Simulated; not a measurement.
**How the smearing shapes the phonons of LuAs (Fm-3m)**

Wanted: frequencies of LuAs (Fm-3m) solved wavevector by wavevector at several smearings.

Calculated with an electronic-structure code; DFT PBEsol, scalar-relativistic, plane waves, PAW; PAW set soft_1.

Report form: the programs' logs are mostly left out.

## (1) The structure

The structure is cubic, space group Fm-3m (No. 225). Conventional cell: a = 5.676 Å, b = 5.676 Å, c = 5.676 Å, α = 90.00°, β = 90.00°, γ = 90.00°. Lu has 6 As at 2.84 Å nearest. Nearest to As lie 6 Lu at 2.84 Å. Farther neighbours are not listed.

Structure file:

```cif
data_structure
_symmetry_space_group_name_H-M 'Fm-3m'
_symmetry_Int_Tables_number 225
_cell_length_a 5.6764
_cell_length_b 5.6764
_cell_length_c 5.6764
_cell_angle_alpha 90.000
_cell_angle_beta 90.000
_cell_angle_gamma 90.000
_cell_volume 182.90
loop_
_atom_site_label
_atom_site_type_symbol
_atom_site_symmetry_multiplicity
_atom_site_Wyckoff_symbol
_atom_site_fract_x
_atom_site_fract_y
_atom_site_fract_z
_atom_site_occupancy
Lu1 Lu 4 b 0.50000 0.00000 0.00000 1
As1 As 4 a 0.00000 0.00000 0.00000 1
```

## (2) Relaxation

Lattice constant and positions set the bands and the force constants, so the cell is relaxed first.

File input.yaml:

```yaml
crystal:
  lattice:
    - [0.0, 2.838190747, 2.838190747]
    - [2.838190747, 0.0, 2.838190747]
    - [2.838190747, 2.838190747, 0.0]
  atoms:
    - { symbol: Lu, position: [0.5, 0.5, 0.5] }
    - { symbol: As, position: [0.0, 0.0, 0.0] }
kpoints:
  mp_grid: { grid: [10, 10, 10] }
hamiltonian:
  xc: pbesol
  pseudopotentials: { kind: paw, paw: { folder: soft_1 }, xc_functional: pbe }
scf:
  occupations: { method: gaussian, width: 0.1 }
output:
  forces: true
  stress: true
  eigenvalues: true
relax:
  adjacent_minimum: "off"
  f_tol: 0.005
  max_steps: 80
  cell: { stress_tol: 0.05 }
```

Started as:

```console
dft run input.yaml --threads 4 --pin off --max-ram 12288MiB --backend cpu --events-out ev --progress --plain --runs-dir out
```

Elapsed: 4.7 s, on 4 threads of Arm Neoverse V2, shared host; peak memory 0.46 GiB; 17 s of CPU time.

Relaxation path:

```
step  energy less that of the first step (eV)  largest force component (eV/Å)  pressure (GPa)  volume (Å³)
   1                                   0.0000                          0.0000           -2.83        45.73
   2                                   0.0034                          0.0000            3.66        42.41
   3                                  -0.0150                          0.0000           -0.18        44.22
   4                                  -0.0150                          0.0000            0.00        44.12
   5                                  -0.0146                          0.0000           -0.01        44.12
```

The log counts 1 steps on a newly chosen plane-wave basis, not all of them marked here; energy and pressure can jump at such steps. Relaxation step 2 was tried and not accepted.

```
conventional cell, symmetrised  before  after  change
                         a (Å)   5.676  5.609  -1.2 %
                         b (Å)   5.676  5.609  -1.2 %
                         c (Å)   5.676  5.609  -1.2 %
              volume (Å³/atom)   22.86  22.06  -3.5 %
```

The relaxed structure:

```
Lu As
1.0
     0.00000    2.80467    2.80467
     2.80467    0.00000    2.80467
     2.80467    2.80467    0.00000
Lu As
1 1
Direct
  0.50000 0.50000 0.50000
  0.00000 0.00000 0.00000
```

Numbers from this step:

* pressure: -0.01104 GPa
* volume per atom: 22.06 Å³/atom
* metallic on mesh: yes
* gap on the k-mesh: 0 eV

The largest force is now zero by symmetry and the largest stress component 0.011 GPa, small enough for phonons.

## (3) Wavevectors along a line: Fermi–Dirac smearing of 0.1 eV

The smearing blurs the Fermi surface that screens the phonons; a Fermi–Dirac width is an electronic temperature.

File input.yaml:

```yaml
crystal:
  lattice:
    - [0.0, 2.8046696297, 2.8046696297]
    - [2.8046696297, 0.0, 2.8046696297]
    - [2.8046696297, 2.8046696297, 0.0]
  atoms:
    - { symbol: Lu, position: [0.5, 0.5, 0.5] }
    - { symbol: As, position: [0.0, 0.0, 0.0] }
kpoints:
  mp_grid: { grid: [16, 16, 16] }
hamiltonian:
  xc: pbesol
  pseudopotentials: { kind: paw, paw: { folder: soft_1 }, xc_functional: pbe }
scf:
  occupations: { method: fermi_dirac, width: 0.1 }
output:
  eigenvalues: true
phonons:
  method: dfpt
  qpoints:
    - [0, 0, 0]
    - [0.0625, 0.0, 0.0625]
    - [0.1875, 0.0, 0.1875]
    - [0.3125, 0.0, 0.3125]
    - [0.4375, 0.0, 0.4375]
```

The job ended after 7 min (4 threads; peak memory 3.2 GiB; 27 min of CPU time).

Each wavevector solved by linear response. The frequency by |q| along the line:

```
|q| along the line (Å⁻¹)  mode 1 = mode 2 (cm⁻¹)  mode 3 (cm⁻¹)  mode 4 = mode 5 (cm⁻¹)  mode 6 (cm⁻¹)
                   0.000                       0              0                     177            177
                   0.140                    15.7           34.6                     177            177
                   0.420                    42.0           92.5                     180            191
                   0.700                    61.0            115                     181            188
                   0.980                    71.2           93.8                     177            196
```

## (4) Phonons along a line: Fermi–Dirac smearing of 0.25 eV

Each wavevector is solved by itself, so no interpolation smooths a dip of the branch.

input.yaml: that of step 3 with these lines changed.

```diff
@@ -14,3 +14,3 @@
 scf:
-  occupations: { method: fermi_dirac, width: 0.1 }
+  occupations: { method: fermi_dirac, width: 0.25 }
 output:
```

Wider smearing eases the sum over k-points of a metal but moves the result away from its zero-temperature value.

It took 7.4 min on 4 threads; peak memory 3.3 GiB; 29 min of CPU time.

Each wavevector solved by linear response. Table of frequency by |q| along the line:

```
|q| along the line (Å⁻¹)  mode 1 = mode 2 (cm⁻¹)  mode 3 (cm⁻¹)  mode 4 = mode 5 (cm⁻¹)  mode 6 (cm⁻¹)
                   0.000                       0              0                     178            178
                   0.140                    15.4           34.6                     179            179
                   0.420                    41.5           91.5                     181            187
                   0.700                    60.4            113                     183            186
                   0.980                    70.5           92.5                     182            196
```

Against step 3 (now smearing width 0.25 eV), the free energy moves by -12.8 meV an atom.

## (5) Phonons along a line: Fermi–Dirac smearing of 0.04 eV

input.yaml: that of step 4 with these lines changed.

```diff
@@ -14,3 +14,3 @@
 scf:
-  occupations: { method: fermi_dirac, width: 0.25 }
+  occupations: { method: fermi_dirac, width: 0.04 }
 output:
```

Narrower smearing comes nearer the zero-temperature value but asks more of the mesh.

It took 7 min on 4 threads; peak memory 3.2 GiB; 27 min of CPU time.

Each wavevector solved by linear response. The frequency by |q| along the line:

```
|q| along the line (Å⁻¹)  mode 1 = mode 2 (cm⁻¹)  mode 3 (cm⁻¹)  mode 4 (cm⁻¹)  mode 5 (cm⁻¹)  mode 6 (cm⁻¹)
                   0.000                       0              0            177            177            177
                   0.140                    15.6           34.7            176            176            176
                   0.420                    42.1           92.7            180            180            191
                   0.700                    61.0            115            181            181            188
                   0.980                    71.4           93.9            175            175            197
```

Against step 3 (now smearing width 0.04 eV), the free energy moves by +1.8 meV an atom.

## (6) Wavevectors along a line: Methfessel–Paxton smearing of 0.2 eV

The smearing blurs the Fermi surface that screens the phonons; a Methfessel–Paxton width blurs it less than a thermal one.

input.yaml: that of step 5 with these lines changed.

```diff
@@ -14,3 +14,3 @@
 scf:
-  occupations: { method: fermi_dirac, width: 0.04 }
+  occupations: { method: methfessel_paxton, width: 0.2 }
 output:
```

It took 7 min on 4 threads; peak memory 3.2 GiB; 27 min of CPU time.

Each wavevector solved by linear response. Table of frequency by |q| along the line:

```
|q| along the line (Å⁻¹)  mode 1 = mode 2 (cm⁻¹)  mode 3 (cm⁻¹)  mode 4 (cm⁻¹)  mode 5 (cm⁻¹)  mode 6 (cm⁻¹)
                   0.000                       0              0            177            177            177
                   0.140                    15.7           34.6            176            176            176
                   0.420                    42.1           92.7            180            180            191
                   0.700                    61.0            115            181            181            188
                   0.980                    71.3           93.9            174            174            197
```

Against step 3 (now occupations Methfessel-Paxton and smearing width 0.2 eV), the free energy moves by +2.1 meV an atom.

## (7) The lowest branch at each setting

Lowest frequency against |q| along the line:

```
|q| along the line (Å⁻¹)  fermi dirac 0.1 eV, k 16x16x16 (cm⁻¹)  fermi dirac 0.25 eV, k 16x16x16 (cm⁻¹)  fermi dirac 0.04 eV, k 16x16x16 (cm⁻¹)  methfessel paxton 0.2 eV, k 16x16x16 (cm⁻¹)
                   0.000                                      0                                       0                                       0                                            0
                   0.140                                   15.7                                    15.4                                    15.6                                         15.7
                   0.420                                   42.0                                    41.5                                    42.1                                         42.1
                   0.700                                   61.0                                    60.4                                    61.0                                         61.0
                   0.980                                   71.2                                    70.5                                    71.4                                         71.3
```

## (8) Outcome

```yaml
phonon_run_of_the_rows_without_a_label_of_their_own: PBEsol, k 16×16×16
lowest_branch_at_the_last_solved_point_fermi_dirac_0p1_ev: 71.2 cm⁻¹ at |q| = 0.980 Å⁻¹
lowest_branch_at_the_last_solved_point_fermi_dirac_0p25_ev: 70.5 cm⁻¹ at |q| = 0.980 Å⁻¹
lowest_branch_at_the_last_solved_point_fermi_dirac_0p04_ev: 71.4 cm⁻¹ at |q| = 0.980 Å⁻¹
lowest_branch_at_the_last_solved_point_methfessel_paxton_0p2_ev: 71.3 cm⁻¹ at |q| = 0.980 Å⁻¹
```

No branch softens by more than 4 % of the top frequency as the smearing narrows, so no anomaly that hangs on the smearing shows at these points. The line holds 5 wavevectors, so a narrow dip between them would be missed. Between Fermi–Dirac 0.25 eV and Fermi–Dirac 0.04 eV the largest change, with modes counted by rank of frequency, is in mode 4 at |q| = 0.980 Å⁻¹, from 182 to 175 cm⁻¹. Where branches cross, a count by rank can hide a softening. At the narrowest width the k mesh may not resolve the Fermi surface, so part of the change can be mesh noise. The PAW files were made for PBE; under other functionals the run regenerates their frozen core.

[Logs are printed without paths, hosts, clocks, repeated set-up lines and the standing remarks that a program may print on its own settings, such as how far it seeks lower states.]

[Hosts, paths, dates, database ids (printed as entryN), source tags and the programs' standing remarks are cut or masked in the printed files.]
